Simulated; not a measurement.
**LiMnO2: which magnetic order is lowest**

Aim: find out whether LiMnO2 carries moments, and which collinear order costs least.

Calculated with an electronic-structure code; PBEsol with U = 2.4 eV on Mn d; plane-wave spin-polarised DFT, collinear, default PAW files, self-consistent single point.

Most raw output is cut from this account.

### 1. The structure

It takes space group R-3m (No. 166, trigonal). The conventional cell has a = 3.022 Å, b = 3.022 Å, c = 14.650 Å, α = 90.00°, β = 90.00°, γ = 120.00°. Li has 6 O at 2.20 Å nearest. Nearest to Mn lie 6 O at 2.07 Å. O has 3 Mn at 2.07 Å and 3 Li at 2.20 Å nearest. Farther neighbours and most contacts between anions are not listed.

As a file:

```cif
data_structure
_symmetry_space_group_name_H-M 'P 1'
_symmetry_Int_Tables_number 1
_cell_length_a 5.1858
_cell_length_b 5.1858
_cell_length_c 5.1858
_cell_angle_alpha 33.883
_cell_angle_beta 33.883
_cell_angle_gamma 33.883
_cell_volume 38.63
loop_
_atom_site_label
_atom_site_type_symbol
_atom_site_fract_x
_atom_site_fract_y
_atom_site_fract_z
_atom_site_occupancy
Li1 Li 0.50000 0.50000 0.50000 1
Mn2 Mn 0.00000 0.00000 0.00000 1
O3 O 0.25758 0.25758 0.25758 1
O4 O 0.74242 0.74242 0.74242 1
```

### 2. Start 1: ferro +

The first start has every moment pointing the same way.

Contents of input.yaml:

```yaml
crystal:
  lattice:
    - [1.5111172702, 0.8724439627, 4.8833847127]
    - [-1.5111172702, 0.8724439627, 4.8833847127]
    - [0.0, -1.7448879254, 4.8833847127]
  atoms:
    - { symbol: Li, position: [0.5, 0.5, 0.5] }
    - { symbol: Mn, position: [0.0, 0.0, 0.0], spin: 4.5 }
    - { symbol: O, position: [0.25758, 0.25758, 0.25758] }
    - { symbol: O, position: [0.74242, 0.74242, 0.74242] }
magnetization:
  spin_polarized: true
kpoints:
  mp_grid: { grid: [10, 10, 10] }
hamiltonian:
  xc: pbesol
  hubbard: { sites: [{ species: Mn, l: d, u_eff: 2.4 }] }
scf:
  occupations: { method: fermi_dirac, width: 0.02 }
checkpoint:
  write: ground.run
  compress: false
  write_wavefunctions: false
  write_every: 100000
```

The run is started by

```console
dft run input.yaml --threads 2 --pin off --max-ram 5120MiB --backend cpu --events-out ev --progress --plain --runs-dir out
```

Elapsed: 6.5 s, on 2 threads of Arm Neoverse V2, shared host; peak memory 0.45 GiB.

Site moment by atom:

| atom | site moment (μB) |
| --- | --- |
| Li1 | 0.01 |
| Mn2 | 3.56 |
| O3 | -0.04 |
| O4 | -0.04 |

The run ends ferromagnetic, with moments up to 3.56 μB.

### 3. Start 2: antiferro q=(0,1/2,1/2) +−

Wavevectors q are in fractions of the reciprocal vectors of the first cell as typed.

Opposed moments come next; the k mesh has the same density, so that energies compare.

The shells start from the occupation matrices of the lowest run so far, in the hope that the orders share one orbital state.

This order needs a doubled cell of 8 atoms.

Contents of input.yaml:

```yaml
crystal:
  lattice:
    - [1.5111172702, 0.8724439627, 4.8833847127]
    - [-3.0222345404, 1.7448879254, 9.7667694254]
    - [-1.5111172702, -0.8724439627, 9.7667694254]
  atoms:
    - { symbol: Li, position: [0.5, 0.0, 0.5] }
    - { symbol: Li, position: [0.5, 0.5, 0.5] }
    - { symbol: Mn, position: [0.0, 0.0, 0.0], spin: 4.5 }
    - { symbol: Mn, position: [0.0, 0.5, 0.0], spin: -4.5 }
    - { symbol: O, position: [0.25758, 0.0, 0.25758] }
    - { symbol: O, position: [0.25758, 0.5, 0.25758] }
    - { symbol: O, position: [0.74242, 0.0, 0.74242] }
    - { symbol: O, position: [0.74242, 0.5, 0.74242] }
magnetization:
  spin_polarized: true
kpoints:
  mp_grid: { grid: [10, 5, 10] }
hamiltonian:
  xc: pbesol
  hubbard:
    occupation_matrices:
      a1_more:
        matrix:
          - [0.9972, 0.0, 0.0, 0.0, 0.0]
          - [0.0, 0.8584, 0.0, 0.0, 0.1015]
          - [0.0, 0.0, 0.8584, 0.1015, 0.0]
          - [0.0, 0.0, 0.1015, 0.9204, 0.0]
          - [0.0, 0.1015, 0.0, 0.0, 0.9204]
      a1_less:
        matrix:
          - [0.0638, 0.0, 0.0, 0.0, 0.0]
          - [0.0, 0.1413, 0.0, 0.0, -0.0617]
          - [0.0, 0.0, 0.1413, -0.0617, 0.0]
          - [0.0, 0.0, -0.0617, 0.1165, 0.0]
          - [0.0, -0.0617, 0.0, 0.0, 0.1165]
    sites:
      - { site: 2, l: d, u_eff: 2.4, starting_ns: [{ spin: up, occupation_matrix: a1_more }, { spin: down, occupation_matrix: a1_less }] }
      - { site: 3, l: d, u_eff: 2.4, starting_ns: [{ spin: up, occupation_matrix: a1_less }, { spin: down, occupation_matrix: a1_more }] }
scf:
  occupations: { method: fermi_dirac, width: 0.02 }
  lower_state_search: "off"
checkpoint:
  write: ground.run
  compress: false
  write_wavefunctions: false
  write_every: 100000
```

Wall time 24 s (2 threads); peak memory 0.95 GiB.

Site moment by atom:

| atom | site moment (μB) |
| --- | --- |
| Li1 | 0.00 |
| Li2 | 0.00 |
| Mn3 | 3.49 |
| Mn4 | -3.49 |
| O5 | -0.05 |
| O6 | 0.05 |
| O7 | -0.05 |
| O8 | 0.05 |

The program warns that the typed orbital occupations were not kept in this run.

The run ends antiferromagnetic, with moments up to 3.49 μB, 0.0655 meV an atom above the first run in free energy.

### 4. Order 3, typed as antiferro q=(1/2,1/2,1/2) +−

A self-consistent run from these starting moments shows which magnetic state they lead to.

The shells start from the occupation matrices of the lowest run so far, in the hope that the orders share one orbital state.

This order needs a doubled cell of 8 atoms.

This run holds the same structure in another cell (a 5.186 → 10.372 Å, b 10.372 → 9.921 Å, α 16.9 → 17.5°, β 29.8 → 16.9°, γ 33.9 → 16.9°).

input.yaml, the sections that differ from step 3:

```yaml
crystal:
  lattice:
    - [3.0222345404, 1.7448879254, 9.7667694254]
    - [0.0, 1.7448879254, 9.7667694254]
    - [1.5111172702, -0.8724439627, 9.7667694254]
  atoms:
    - { symbol: Li, position: [0.75, 0.5, 0.5] }
    - { symbol: Li, position: [0.25, 0.5, 0.5] }
    - { symbol: Mn, position: [0.0, 0.0, 0.0], spin: 4.5 }
    - { symbol: Mn, position: [0.5, 0.0, 0.0], spin: -4.5 }
    - { symbol: O, position: [0.87121, 0.25758, 0.25758] }
    - { symbol: O, position: [0.37121, 0.25758, 0.25758] }
    - { symbol: O, position: [0.62879, 0.74242, 0.74242] }
    - { symbol: O, position: [0.12879, 0.74242, 0.74242] }
kpoints:
  mp_grid: { grid: [5, 10, 10] }
# magnetization, hamiltonian, scf, checkpoint: as in step 3
```

Run time: 6.4 s. Hardware: 2 threads; peak memory 0.58 GiB.

Site moment by atom:

| atom | site moment (μB) |
| --- | --- |
| Li1 | 0.00 |
| Li2 | 0.00 |
| Mn3 | 3.55 |
| Mn4 | -3.55 |
| O5 | 0.03 |
| O6 | -0.03 |
| O7 | -0.03 |
| O8 | 0.03 |

The run ends antiferromagnetic, with moments up to 3.55 μB, 8.20 meV an atom above the first run in free energy.

### 5. Start 4: antiferro q=(0,0,1/2) +−

The density is converged from the given moments; the state reached depends on that start.

The shells start from the occupation matrices of the lowest run so far, in the hope that the orders share one orbital state.

This order needs a doubled cell of 8 atoms.

This run holds the same structure in another cell (a 10.372 → 5.186 Å, b 9.921 → 5.186 Å, c 9.921 → 10.372 Å, α 17.5 → 33.9°, β 16.9 → 33.9°, γ 16.9 → 33.9°).

input.yaml, the sections that differ from step 4:

```yaml
crystal:
  lattice:
    - [1.5111172702, 0.8724439627, 4.8833847127]
    - [-1.5111172702, 0.8724439627, 4.8833847127]
    - [0.0, -3.4897758508, 9.7667694254]
  atoms:
    - { symbol: Li, position: [0.5, 0.5, 0.25] }
    - { symbol: Li, position: [0.5, 0.5, 0.75] }
    - { symbol: Mn, position: [0.0, 0.0, 0.0], spin: 4.5 }
    - { symbol: Mn, position: [0.0, 0.0, 0.5], spin: -4.5 }
    - { symbol: O, position: [0.25758, 0.25758, 0.12879] }
    - { symbol: O, position: [0.25758, 0.25758, 0.62879] }
    - { symbol: O, position: [0.74242, 0.74242, 0.37121] }
    - { symbol: O, position: [0.74242, 0.74242, 0.87121] }
kpoints:
  mp_grid: { grid: [10, 10, 5] }
# magnetization, hamiltonian, scf, checkpoint: as in step 4
```

Elapsed: 16 s, on 2 threads; peak memory 0.89 GiB.

The program warns that the typed orbital occupations were not kept in this run.

The run ends antiferromagnetic, with moments up to 3.48 μB, 0.844 meV an atom above the first run in free energy.

### 6. The states side by side

Lowest of the starts tried; no proof of the ground state. Ranking, by row:

| typed order | final state | order kept | energy over the lowest (meV an atom) | energy (meV a magnetic atom) | largest moment (μB) | net moment (μB a cell) | atoms |
| --- | --- | --- | --- | --- | --- | --- | --- |
| ferro + | ferromagnetic | yes | 0 | 0 | 3.563 | 4 | 4 |
| antiferro q=(0,1/2,1/2) +- | antiferromagnetic | yes | 0.065 | 0.262 | 3.487 | 0 | 8 |
| antiferro q=(0,0,1/2) +- | antiferromagnetic | yes | 0.844 | 3.377 | 3.479 | 0 | 8 |
| antiferro q=(1/2,1/2,1/2) +- | antiferromagnetic | yes | 8.198 | 32.79 | 3.553 | 0 | 8 |

### 7. Against a Heisenberg model

Couplings from a run on the lowest state (constrained moments), the nearest shells, then any above a tenth of the largest J:

| pair | distance (Å) | mean J (meV) | range within the shell (meV) |
| --- | --- | --- | --- |
| Mn–Mn | 3.02 | 0.446 | 0 |
| Mn–Mn | 5.19 | 0.116 | 0 |
| Mn–Mn | 5.23 | 0.435 | 0 |
| Mn–Mn | 6.00 | 0.828 | 0 |
| Mn–Mn | 6.04 | 3.59 | 0 |
| Mn–Mn | 6.72 | 0.343 | 0 |
| Mn–Mn | 7.96 | 0.0268 | 0 |
| Mn–Mn | 8.00 | -0.0147 | 0 |

With E = −Σ J e·e over ordered pairs, summed pair by pair out to 11.62 Å, the orders cost (meV a magnetic atom):

| typed order | self-consistent | from the couplings |
| --- | --- | --- |
| ferro + | 0.0 | 0.0 |
| antiferro q=(0,1/2,1/2) +- | 0.3 | 13.5 |
| antiferro q=(0,0,1/2) +- | 3.4 | 22.9 |
| antiferro q=(1/2,1/2,1/2) +- | 32.8 | 22.9 |

### 8. What came out

```json
{
  "lowest state found": "ferromagnetic (typed ferro +)",
  "largest site moment in that state": "3.56 μB",
  "net moment a cell in that state": "4 μB",
  "next state": "antiferromagnetic, 0.262 meV a magnetic atom higher"
}
```

What this shows: Of the runs that finished, the ferromagnetic state from the start «ferro +» lies lowest, with moments up to 3.56 μB, 0.26 meV a magnetic atom below the next, an antiferromagnetic state. The two lowest states lie so close that the mesh, the functional or spin–orbit coupling could swap them. The moments on Mn change by no more than 3 % between the orders, so they keep their size. Some runs did not keep the orbital occupations they were started from; how far that moves their energies was not tested. The couplings rank the orders otherwise than the self-consistent runs; why was not tested. These are free energies at a smearing of 0.02 eV; extrapolated to zero width the step to the next state is 0.636 meV a magnetic atom.

**Limits.** Only free energies at a smearing of 0.02 eV are compared; with states at the Fermi level the differences shift at zero width. Only 4 distinct end states were reached, which is no proof of the ground state: further patterns and wavevectors are not in the ranking. The cell is a computed entry of a database, at its computed volume; whether it is the phase that this substance takes at low temperature was not checked, so the results belong to this structure alone. This state has no gap, for one spin at least. Whether the real crystal is a metal was not checked: correlation or a distortion that this level or cell lacks can open a gap in such compounds, and a U can create order in a metal.

[Logs and program files are shortened in this print: banners, set-up blocks, solver, clock and traceback lines can be left out without a mark of their own.]

[Logs are printed without paths, hosts, clocks, repeated set-up lines and the standing remarks that a program may print on its own settings, such as how far it seeks lower states.]

[Hosts, paths, dates, database ids (printed as entryN), source tags and the programs' standing remarks are cut or masked in the printed files.]

[Where a cell is said to come from a database of computed structures, the database is the Materials Project.]
